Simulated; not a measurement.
# The gap of GaN (P6_3mc): a ladder of methods and an error budget

Aim: a best estimate of the quasiparticle gap of GaN (P6_3mc), with each correction and its cost laid out.

Main program and level: unnamed code; density functionals, hybrids, G0W0, plane waves, PAW.

The database entry behind the starting cell has ideal inner coordinates that were not refined, so it need not match the best structure at ambient conditions.

## 1. The structure

Symmetry: P6_3mc, No. 186, hexagonal system. Conventional cell: a = 3.190 Å, b = 3.190 Å, c = 5.189 Å, α = 90.00°, β = 90.00°, γ = 120.00°. Nearest to Ga lie 4 N at 1.95 Å. N has 4 Ga at 1.95 Å nearest. Farther neighbours and most contacts between anions are not listed.

As a file:

```cif
data_structure
_symmetry_space_group_name_H-M 'P6_3mc'
_symmetry_Int_Tables_number 186
_cell_length_a 3.1900
_cell_length_b 3.1900
_cell_length_c 5.1890
_cell_angle_alpha 90.000
_cell_angle_beta 90.000
_cell_angle_gamma 120.000
_cell_volume 45.73
loop_
_atom_site_label
_atom_site_type_symbol
_atom_site_symmetry_multiplicity
_atom_site_Wyckoff_symbol
_atom_site_fract_x
_atom_site_fract_y
_atom_site_fract_z
_atom_site_occupancy
Ga1 Ga 2 b 0.66667 0.33333 0.00000 1
N1 N 2 b 0.66667 0.33333 0.37500 1
```

The cell and positions come from the Crystallography Open Database and are kept as given unless a step says otherwise. The default PAW set here is soft_1. Its files were made with PBE; for other functionals the partial waves and projectors stay those of PBE.

## 2. PBE bands

The cheap functional maps the bands first; the places of the edges decide which points the dearer methods must see.

This step: DFT, PBE, plane waves, PAW.

Contents of input.yaml:

```yaml
crystal:
  lattice:
    - [3.19, 0.0, 0.0]
    - [-1.595, 2.7626210381, 0.0]
    - [0.0, 0.0, 5.189]
  atoms:
    - { symbol: Ga, position: [0.6666666667, 0.3333333333, 0.0] }
    - { symbol: Ga, position: [0.3333333333, 0.6666666667, 0.5] }
    - { symbol: "N", position: [0.6666666667, 0.3333333333, 0.375] }
    - { symbol: "N", position: [0.3333333333, 0.6666666667, 0.875] }
kpoints:
  mp_grid: { grid: [12, 12, 4] }
  band_path:
    path:
      - [[0.0, 0.0, 0.0], [0.5, 0.0, 0.0], [0.33333333, 0.33333333, 0.0], [0.0, 0.0, 0.0], [0.0, 0.0, 0.5], [0.5, 0.0, 0.5], [0.33333333, 0.33333333, 0.5], [0.0, 0.0, 0.5]]
      - [[0.5, 0.0, 0.5], [0.5, 0.0, 0.0]]
      - [[0.33333333, 0.33333333, 0.5], [0.33333333, 0.33333333, 0.0]]
    npoints: 10
hamiltonian:
  xc: pbe
  pseudopotentials: { kind: paw, paw: { folder: "./paw" } }
scf:
  occupations: { method: fermi_dirac, width: 0.02 }
  n_extra_bands: 5
output:
  eigenvalues: true
  write_density: true
  write_potential: true
  elf: true
  volumetric_format: npy
```

Started as:

```console
dft run input.yaml --threads 3 --pin off --max-ram 92160MiB --backend cuda --events-out ev --progress --plain --runs-dir out --devices 1 --max-vram 13GiB
```

Numbers of over 12 decimals in the logs are rounded to 6 here.

The log of the run:

```text
scf.n_extra_bands = 5 over 18 filled bands (N_el = 36.0): the run solves 23 bands
GPUs: using 1 of 1 available (devices: 1).
Engine: dft, x86_64-unknown-linux-gnu
Pseudopotentials: kind: paw
Pseudopotential: Ga, paw, valence charge 13, recommended cutoff 420 eV (normal), <dir>
Pseudopotential: N, paw, valence charge 5, recommended cutoff 420 eV (normal), <dir>
Functional definition: PBE
  parameter kappa = 0.804
  parameter beta = 0.066725
  exchange = pbe_x(kappa = kappa, mu = beta*pi^2/3)
  correlation = pbe_c(beta = beta)
device memory: the entry about to start is reckoned to put 1.6 GiB on a device that reports 73.4 GiB free (of which the cap on the GPU budget leaves the run 13.0 GiB)
GPU FFT provider: cuFFT
GPU libraries: cuBLAS 13.8.2, cuFFT 12.4.0, cuSOLVER 12.3.4
Crystal: 4 atoms, lattice volume = 45.729 Å³
Basis set: ecut = 420 eV, 917 PW (Γ)
Bands: 23, of which v1, the nominal top of the filled ones, is band 18 counted from 1 (17 counted from 0)
Symmetry: 12 space group operations
Space group: P63mc (ITA 186), of the structure as read, at distance tolerance 3.6e-5 Å
k-points: 57 of 576 (time reversal used)
Non-local potential: Ga, projectors of the file, l = 0: 2, l = 1: 2, l = 2: 3, l = 3: 1
Non-local potential: N, projectors of the file, l = 0: 2, l = 1: 2, l = 2: 1
PAW form: soft (Blöchl's): semilocal exchange-correlation on the pseudo side does not see the compensation charge
PAW one-centre angular grid: Ga, 590 points (default); XC on 64 Gauss nodes
PAW one-centre angular grid: N, 110 points (default); XC on 64 Gauss nodes
Initial density: superposition of atomic densities (chi_scale 0.1, normalization cell, long waves kept (reshape's long-wave potential 0.00 eV rms))
Initial wavefunctions: pseudopotential atomic-orbital guess
GPU buffer pool allocated for 20736 grid points (all kernels)
GPU transforms: local potential and band sums: pruned to the plane-wave sphere, on 24×24×36
Functional: x = pbe(κ = 0.804, μ = 0.219515), c = pbe(β = 0.066725)
SCF iter   1: F=—  HF=-8337.205093 eV  |F-HF|=—  |Δ(HF+E_count)|=         —  Δρ=1.13e-1  dr2=5.08e0  ethr=3.10e-3  ⟨swp⟩=4.5  Hψ=5353  notcnv=0
preconditioner: auto → Resta (q_TF=auto, 2.622 Å⁻¹)  ε∞=4.5  [insulator: Δε(μ)=2.712 eV  Ē_g=17.498 eV  σ=0.020 eV  W_gap=1.00  n_scr=22 (ndim 8)  ℏωp=32.9 eV  f_vac=0.000  D(μ)=0.00/eV (n_scr^D=0)  ε∞_Penn≈4.5]
SCF iter   2: F=—  HF=-8335.919950 eV  |F-HF|=—  |Δ(HF+E_count)|=    1.29e0  Δρ=4.67e-2  dr2=5.25e-1  ethr=3.10e-3  ⟨swp⟩=2.1  Hψ=3019  notcnv=0  defer=57
SCF iter   3: F=—  HF=-8335.838156 eV  |F-HF|=—  |Δ(HF+E_count)|=   8.18e-2  Δρ=1.84e-2  dr2=1.11e-1  ethr=1.46e-3  ⟨swp⟩=2.0  Hψ=1742  notcnv=0  defer=57
SCF iter   4: F=—  HF=-8335.825288 eV  |F-HF|=—  |Δ(HF+E_count)|=   1.29e-2  Δρ=3.23e-3  dr2=5.81e-3  ethr=3.07e-4  ⟨swp⟩=3.0  Hψ=2503  notcnv=0  defer=57
SCF iter   5: F=—  HF=-8335.823698 eV  |F-HF|=—  |Δ(HF+E_count)|=   1.59e-3  Δρ=2.73e-3  dr2=2.05e-3  ethr=1.61e-5  ⟨swp⟩=2.0  Hψ=2499  notcnv=0  defer=57
SCF iter   6: F=—  HF=-8335.825226 eV  |F-HF|=—  |Δ(HF+E_count)|=   1.53e-3  Δρ=6.55e-4  dr2=1.58e-4  ethr=5.70e-6  ⟨swp⟩=2.9  Hψ=2507  notcnv=0  defer=57
SCF iter   7: F=—  HF=-8335.825226 eV  |F-HF|=—  |Δ(HF+E_count)|=   4.67e-8  Δρ=1.01e-4  dr2=5.69e-6  ethr=4.39e-7  ⟨swp⟩=2.0  Hψ=2271  notcnv=0  defer=57
SCF iter   8: F=—  HF=-8335.825375 eV  |F-HF|=—  |Δ(HF+E_count)|=   1.49e-4  Δρ=1.57e-5  dr2=8.92e-8  ethr=2.78e-10  ⟨swp⟩=6.1  Hψ=5903  notcnv=0
SCF iter   9: F=-8335.825376 eV  HF=-8335.825376 eV  |F-HF|=2.70e-9  |Δ(HF+E_count)|=   1.34e-7  Δρ=2.32e-6  dr2=2.62e-9  ethr=2.48e-10  ⟨swp⟩=1.9  Hψ=4391  notcnv=0
SCF 1 converged in 9 iterations: F = -8335.825376 eV  dr2 = 2.62e-9
[...]
device memory: the entry about to start is reckoned to put 1.8 GiB on a device that reports 75.7 GiB free (of which the cap on the GPU budget leaves the run 13.0 GiB)
NSCF: frozen V_eff on 93 k-points, pencils in batches of 32, up to order 104
SCF converged after 9 iterations
Free energy (F): -8335.825376 eV
Harris-Foulkes:  -8335.825376 eV  (|F-HF|=2.70e-9)
Internal energy: -8335.825376 eV  (E = F + TS)
E sigma→0 (E₀):  -8335.825376 eV
Fermi energy:    10.631931 eV
--- Per-component energies (eV) ---
  E_band       = -10.905783
  E_kinetic    = 481.900885
  E_local      = -2834.593477  (includes V_loc(G=0)·N_el)
  E_nonlocal   = -109.350450
  E_hartree    = 1792.767056
  E_xc         = -244.720264
  E_vxc        = -261.998631  (∫ρ·V_xc dr)
  E_paw        = -4249.322089  (= ΣΔE_a)
  E_vpaw       = -872.400560  (= ΣTr[D̂ρ^β])
  E_aug_tail   = 0.001510  (compensation charges beyond the density's cutoff)
  E_ewald      = -3172.508547
  E_smearing   = -0.000000  (= −TS)
  E_closure    = 0.000000  (closes the sum)
  Σ components = -8335.825376   (vs F -8335.825376, Δ=0.00e0)
--- Band table (eV; the first three rows and the last of 57) ---
  k-point 0: bands = [... 14 lower, 8.6338, 9.6139, 9.6777, 9.6777, 11.5692, 13.9216, 18.8619, 19.5625, ... 1 higher]
  k-point 1: bands = [... 14 lower, 8.7802, 8.7802, 9.5181, 9.5181, 12.7663, 14.0254, 18.4748, 19.2399, ... 1 higher]
  k-point 2: bands = [... 14 lower, 9.1425, 9.1425, 9.1425, 9.1425, 13.9043, 13.9043, 18.1593, 18.1593, ... 1 higher]
  k-point 56: bands = [... 14 lower, 5.5074, 5.5074, 8.1860, 8.1860, 16.0941, 16.0941, 16.9758, 16.9758, ... 1 higher]
```

It took 19 s on 1 × NVIDIA H100 80GB HBM3 (shared by 6 runs) with 3 threads of AMD EPYC 7R13 (Zen 3), shared host; peak memory 0.92 GiB.

The column dr2 measures how far the density is from self-consistency, as an energy; F and HF (Harris–Foulkes) agree once it is small.

Numbers from this step:

- filled bands: 18
- gap: 1.891 eV
- valence top at: Γ
- conduction bottom at: Γ
- least direct gap: 1.891 eV

The gap is direct, at Γ.

The electronic bands at the labelled points (eV, zero at the top of the highest nominally filled band):

```
    point  band 15  band 16  band 17  band 18  band 19  band 20  band 21  band 22
        Γ    -1.04    -0.06     0.00     0.00     1.89     4.24     9.18     9.88
  halfway    -2.86    -1.99    -0.74    -0.49     4.27     5.92     7.36     8.52
        M    -4.22    -2.74    -2.23    -0.98     5.06     5.54     6.04     8.58
  halfway    -4.24    -3.53    -2.39    -1.86     5.59     6.59     6.61     8.42
        K    -5.26    -3.00    -3.00    -2.69     5.13     7.78     7.78     8.40
  halfway    -3.67    -2.40    -1.01    -0.92     4.91     6.85     7.27     7.64
        Γ    -1.04    -0.06     0.00     0.00     1.89     4.24     9.18     9.88
  halfway    -0.90    -0.90    -0.16    -0.16     3.09     4.35     8.80     9.56
        A    -0.54    -0.54    -0.54    -0.54     4.23     4.23     8.48     8.48
  halfway    -2.08    -2.08    -1.29    -1.29     5.22     5.22     7.63     7.63
        L    -1.93    -1.93    -1.91    -1.91     4.39     4.39     7.77     7.77
  halfway    -3.19    -3.19    -1.60    -1.60     5.35     5.35     8.09     8.09
        H    -4.17    -4.17    -1.49    -1.49     6.42     6.42     7.30     7.30
  halfway    -2.11    -2.11    -1.81    -1.81     5.65     5.65     7.64     7.64
        A    -0.54    -0.54    -0.54    -0.54     4.23     4.23     8.48     8.48
jump to L    -1.93    -1.93    -1.91    -1.91     4.39     4.39     7.77     7.77
  halfway    -3.31    -2.51    -1.71    -1.28     4.29     5.09     7.54     7.83
        M    -4.22    -2.74    -2.23    -0.98     5.06     5.54     6.04     8.58
jump to H    -4.17    -4.17    -1.49    -1.49     6.42     6.42     7.30     7.30
  halfway    -4.97    -3.19    -2.20    -2.20     5.88     7.18     7.18     8.18
        K    -5.26    -3.00    -3.00    -2.69     5.13     7.78     7.78     8.40
```

Valence density in the ac plane at fractional y = 0.333, with atoms of Ga and N within 0.2 Å of it. It is the smooth field of the valence electrons, not physical close to the nuclei.

Values in e/Å³, 22 rows by 16 columns, each cell a mean:
```
 0  0  0  0  0  0  0  1  2  9 23 26 13  4  1  1
 0  0  0  0  0  0  0  1  1  3  6  7  4  1  1  0
 0  0  0  0  0  0  0  0  1  1  1  1  1  1  0  0
 0  0  0  0  0  0  0  0  0  0  0  0  0  0  0  0
 0  0  0  0  0  0  0  0  0  0  0  0  0  0  0  0
 0  0  0  0  0  0  0  0  0  0  0  0  0  0  0  0
 0  0  0  0  0  0  0  0  0  0  0  0  0  0  0  0
 0  0  0  0  0  0  0  0  0  0  0  0  0  0  0  0
 0  0  0  0  0  0  0  0  0  0  0  0  0  0  0  0
 0  0  0  0  0  0  0  0  0  0  0  0  0  0  0  0
 0  0  0  0  0  0  0  0  1  1  1  1  1  1  1  0
 0  0  0  0  0  0  0  1  1  2  3  3  2  1  1  1
 0  0  0  0  0  0  1  1  2  3  3  3  3  2  1  1
 0  0  0  0  0  0  1  1  2  3  3  3  3  2  1  1
 0  0  0  0  0  0  0  1  2  3  3  3  3  2  1  1
 0  0  0  0  0  0  0  1  1  2  2  2  2  1  1  0
 0  0  0  0  0  0  0  0  1  1  1  1  1  1  0  0
 0  0  0  0  0  0  0  0  0  1  1  1  1  0  0  0
 0  0  0  0  0  0  0  0  1  1  1  1  1  1  0  0
 0  0  0  0  0  0  0  0  1  3  5  6  3  1  1  0
 0  0  0  0  0  0  0  1  2  8 20 23 12  3  1  0
 0  0  0  0  0  0  0  1  3 15 37 42 21  6  1  1
```
Columns run along a (3.2 Å), rows up along c (5.2 Å). Atoms in or near the plane, at fractional coordinates: Ga at (0.67, 0.00), N at (0.67, 0.38).

Electrostatic potential energy in the ac plane at fractional y = 0.333, with atoms of Ga and N within 0.2 Å of it. With pseudopotentials it is smooth inside the atoms' cores, unlike the true potential.

Ten even steps from '_' (-32 eV) to '@' (40 eV):
```
++++****++++====##@@@@@@@@%%++==
++++++++++++====++%%@@@@%%**====
++++++++++++++====++****++====++
++****++++++++++============++++
**************++++++======++++++
****************++++++++++++****
********************++++********
********************************
++++++++++++********************
++++++++++++++****************++
++++======++++++**************++
++========++++++++++++++++++++++
++========++++++++==----==++++++
++========++++++==::____..--++++
++++====++++++==::________..==++
++++++++++++++==..__________--++
++++++++++++++==::________..==++
**************++--..______::++++
**************++++--::::::==++**
**************++++++====++++++**
**************++++++======++++++
++**********++++============++++
++********++++====++****++====++
++++******++====++%%@@@@%%**====
++++****++++====##@@@@@@@@%%++==
++++****++++==++##@@@@@@@@%%++==
```
Columns run along a (3.2 Å; values clipped at the 3rd and 97th percentile), rows up along c (5.2 Å). Atoms in or near the plane, at fractional coordinates: Ga at (0.67, 0.00), N at (0.67, 0.38).

## 3. LDA

Another semilocal functional, at almost no cost, to see the spread among them.

This step: DFT, LDA, plane waves, PAW.

Contents of input.yaml:

```yaml
crystal:
  lattice:
    - [3.19, 0.0, 0.0]
    - [-1.595, 2.7626210381, 0.0]
    - [0.0, 0.0, 5.189]
  atoms:
    - { symbol: Ga, position: [0.6666666667, 0.3333333333, 0.0] }
    - { symbol: Ga, position: [0.3333333333, 0.6666666667, 0.5] }
    - { symbol: "N", position: [0.6666666667, 0.3333333333, 0.375] }
    - { symbol: "N", position: [0.3333333333, 0.6666666667, 0.875] }
kpoints:
  mp_grid: { grid: [12, 12, 4] }
  band_path:
    path:
      - [0.0, 0.0, 0.0]
      - [0.5, 0.0, 0.0]
      - [0.33333333, 0.33333333, 0.0]
      - [0.0, 0.0, 0.5]
      - [0.5, 0.0, 0.5]
      - [0.33333333, 0.33333333, 0.5]
    npoints: 1
hamiltonian:
  xc: lda
  pseudopotentials: { kind: paw, paw: { folder: "./paw" } }
scf:
  occupations: { method: fixed }
  n_extra_bands: 5
output:
  eigenvalues: true
```

The log of the run:

```text
Warning: <dir> the record states the generating functional pbe (its physics header spells it `PBE`), which answers neither for hamiltonian.xc's functional nor for the lda family's — results may be inconsistent (PPs are generated against a specific XC)
[...]
GPUs: using 1 of 1 available (devices: 1).
[...]
GPU FFT provider: cuFFT
GPU libraries: cuBLAS 13.8.2, cuFFT 12.4.0, cuSOLVER 12.3.4
[...]
--- Band table (eV; the first three rows and the last of 57) ---
  k-point 0: bands = [... 14 lower, 8.2504, 9.2400, 9.3073, 9.3073, 11.2082, 13.4457, 18.3376, 19.0026, ... 1 higher]
  k-point 1: bands = [... 14 lower, 8.3984, 8.3984, 9.1454, 9.1454, 12.3795, 13.5577, 17.9517, 18.6782, ... 1 higher]
  k-point 2: bands = [... 14 lower, 8.7649, 8.7649, 8.7649, 8.7649, 13.4739, 13.4739, 17.6187, 17.6187, ... 1 higher]
  k-point 56: bands = [... 14 lower, 5.0790, 5.0790, 7.7969, 7.7969, 15.6063, 15.6063, 16.4623, 16.4623, ... 1 higher]
[key lines of the parts left out:]
SCF converged after 9 iterations
Free energy (F): -8164.165316 eV
Fermi energy:    9.307278 eV
```

It took 17 s on 1 × NVIDIA H100 80GB HBM3 (shared by 6 runs) with 3 threads; peak memory 0.87 GiB.

This step gave:

```
gap                  : 1.901 eV
valence top at       : Γ
conduction bottom at : Γ
least direct gap     : 1.901 eV
```

The gap stands +0.01 eV against PBE.

## 4. PBE+SOC

Spin-orbit coupling can split or shift the edges; a non-collinear run measures by how much.

This step: DFT, PBE with spin-orbit coupling, plane waves, PAW.

input.yaml, as its differences from that of step 3:

```diff
@@ -22,7 +22,10 @@
 hamiltonian:
-  xc: lda
-  pseudopotentials: { kind: paw, paw: { folder: "./paw" } }
+  xc: pbe
+  pseudopotentials: { kind: paw_fr, paw: { folder: "./paw" } }
 scf:
   occupations: { method: fixed }
-  n_extra_bands: 5
+  n_extra_bands: 10
+magnetization:
+  noncollinear: true
+  spin_orbit: true
 output:
```

The log of the run:

```text
[...]
GPUs: using 1 of 1 available (devices: 1).
[...]
non-collinear run that drives no moment, with spin-orbit: no starting moment large enough to seed its density (crystal.atoms[].spin), no starting occupations that ask for one, no magnetisation constraint and no magnetic field, so the semilocal B_xc is pinned to zero
[...]
GPU FFT provider: cuFFT
[...]
k-point 0: bands = [... 32 lower, 9.6746, 9.6746, 9.6804, 9.6804, 11.5688, 11.5688, 13.9210, 13.9210, ... 6 higher]
  k-point 1: bands = [... 32 lower, 9.5122, 9.5122, 9.5228, 9.5228, 12.7657, 12.7657, 14.0247, 14.0247, ... 6 higher]
  k-point 2: bands = [... 32 lower, 9.1509, 9.1509, 9.1509, 9.1509, 13.9034, 13.9034, 13.9034, 13.9034, ... 6 higher]
  k-point 56: bands = [... 32 lower, 8.1816, 8.1816, 8.1883, 8.1883, 16.0800, 16.0800, 16.1057, 16.1057, ... 6 higher]
[key lines of the parts left out:]
SCF converged after 9 iterations
Magnetization: |M| = 0.0000 μB,  M = (+0.0000, +0.0000, +0.0000) μB
Free energy (F): -8335.985911 eV
Fermi energy:    9.680379 eV
```

It took 15 s on 1 × NVIDIA H100 80GB HBM3 (shared by 6 runs) with 3 threads; peak memory 0.94 GiB; 7.3 s of CPU time.

This step gave:

```yaml
gap: 1.888 eV
valence_top_at: Γ
conduction_bottom_at: Γ
least_direct_gap: 1.888 eV
```

The gap is that of PBE.

## 5. r2SCAN

r2SCAN sits between gradient functionals and hybrids in what it does to gaps, at little more than semilocal cost.

This step: DFT, r2SCAN, plane waves, PAW.

input.yaml, as its differences from that of step 4:

```diff
@@ -22,11 +22,12 @@
 hamiltonian:
-  xc: pbe
-  pseudopotentials: { kind: paw_fr, paw: { folder: "./paw" } }
+  xc: r2scan
+  pseudopotentials: { kind: paw, paw: { folder: "./paw" } }
 scf:
   occupations: { method: fixed }
-  n_extra_bands: 10
-magnetization:
-  noncollinear: true
-  spin_orbit: true
+  n_extra_bands: 5
 output:
   eigenvalues: true
+  write_density: true
+  write_potential: true
+  elf: true
+  volumetric_format: npy
```

The log of the run:

```text
[...]
GPUs: using 1 of 1 available (devices: 1).
[...]
GPU FFT provider: cuFFT
GPU libraries: cuBLAS 13.8.2, cuFFT 12.4.0, cuSOLVER 12.3.4
Crystal: 4 atoms, lattice volume = 45.729 Å³
Basis set: ecut = 500 eV, 1141 PW (Γ), exchange–correlation on 96×96×160 points (64 copies of the dense FFT grid, shifted against one another)
[...]
--- Band table (eV; the first three rows and the last of 57) ---
  k-point 0: bands = [... 14 lower, 8.3250, 9.3376, 9.3997, 9.3997, 11.7058, 14.1962, 19.3346, 19.9560, ... 1 higher]
  k-point 1: bands = [... 14 lower, 8.4757, 8.4757, 9.2357, 9.2357, 12.9129, 14.2953, 18.9204, 19.6738, ... 1 higher]
  k-point 2: bands = [... 14 lower, 8.8489, 8.8489, 8.8489, 8.8489, 14.1327, 14.1327, 18.5791, 18.5791, ... 1 higher]
  k-point 56: bands = [... 14 lower, 5.1384, 5.1384, 7.8621, 7.8621, 16.4077, 16.4077, 17.2400, 17.2400, ... 1 higher]
[key lines of the parts left out:]
SCF converged after 9 iterations
Free energy (F): -8352.778286 eV
Fermi energy:    9.399675 eV
```

Elapsed: 15 s, on 1 × NVIDIA H100 80GB HBM3 (shared by 6 runs) with 3 threads; peak memory 0.94 GiB; 4.5 s of CPU time.

This step gave:

```
gap                  : 2.306 eV
valence top at       : Γ
conduction bottom at : Γ
least direct gap     : 2.306 eV
```

The gap stands +0.41 eV against PBE.

## 6. HSE06

The screened hybrid is the usual rung above semilocal functionals: a quarter of exact exchange, cut off beyond a few ångström.

This step: DFT, HSE06, plane waves, PAW.

input.yaml, as its differences from that of step 5:

```diff
@@ -11,3 +11,3 @@
 kpoints:
-  mp_grid: { grid: [12, 12, 4] }
+  mp_grid: { grid: [6, 6, 4] }
   band_path:
@@ -22,3 +22,3 @@
 hamiltonian:
-  xc: r2scan
+  xc: hse06
   pseudopotentials: { kind: paw, paw: { folder: "./paw" } }
```

The log of the run:

```text
[...]
GPUs: using 1 of 1 available (devices: 1).
[...]
davidson cushion auto → on  (no smearing: the cushion is to keep the highest requested band from converging to the state above it; pin scf.eigensolver.cushion to override)
[...]
GPU FFT provider: cuFFT
GPU libraries: cuBLAS 13.8.2, cuFFT 12.4.0, cuSOLVER 12.3.4
Crystal: 4 atoms, lattice volume = 45.729 Å³
Basis set: ecut = 420 eV, 917 PW (Γ)
[...]
Fermi energy:    8.847782 eV
[...]
--- Band table (eV; the first three rows and the last of 21) ---
  k-point 0: bands = [... 14 lower, 7.7184, 8.7865, 8.8478, 8.8478, 11.9966, 14.5159, 19.7865, 20.3023, ... 1 higher]
  k-point 1: bands = [... 14 lower, 7.8762, 7.8762, 8.6746, 8.6746, 13.1982, 14.6270, 19.3377, 20.0018, ... 1 higher]
  k-point 2: bands = [... 14 lower, 8.2676, 8.2676, 8.2676, 8.2676, 14.4781, 14.4781, 18.9217, 18.9217, ... 1 higher]
  k-point 20: bands = [... 14 lower, 4.3613, 4.3613, 7.2508, 7.2508, 16.7269, 16.7269, 17.5262, 17.5262, ... 1 higher]
[key lines of the parts left out:]
Free energy (F): -8336.815767 eV
```

Elapsed: 35 s, on 1 × NVIDIA H100 80GB HBM3 (shared by 6 runs) with 3 threads; peak memory 1.4 GiB; 17 s of CPU time.

Numbers from this step:

* gap: 3.149 eV
* valence top at: Γ
* conduction bottom at: Γ
* least direct gap: 3.149 eV

The gap stands +1.26 eV against PBE.

(Part 1 of 3 ends here.)

[Paths, hosts, dates, memory and timing lines, banners, echoed tables and standing remarks are left out of the program output.]

[Logs are printed without paths, hosts, clocks, repeated set-up lines and the standing remarks that a program may print on its own settings, such as how far it seeks lower states.]

[Runs of the session that timed out or met a known fault of the program may be left out.]

[Cells called generated may have been cut or substituted from an entry of the Crystallography Open Database or the Materials Project.]

[Hosts, paths, dates, database ids (printed as entryN), source tags and the programs' standing remarks are cut or masked in the printed files.]
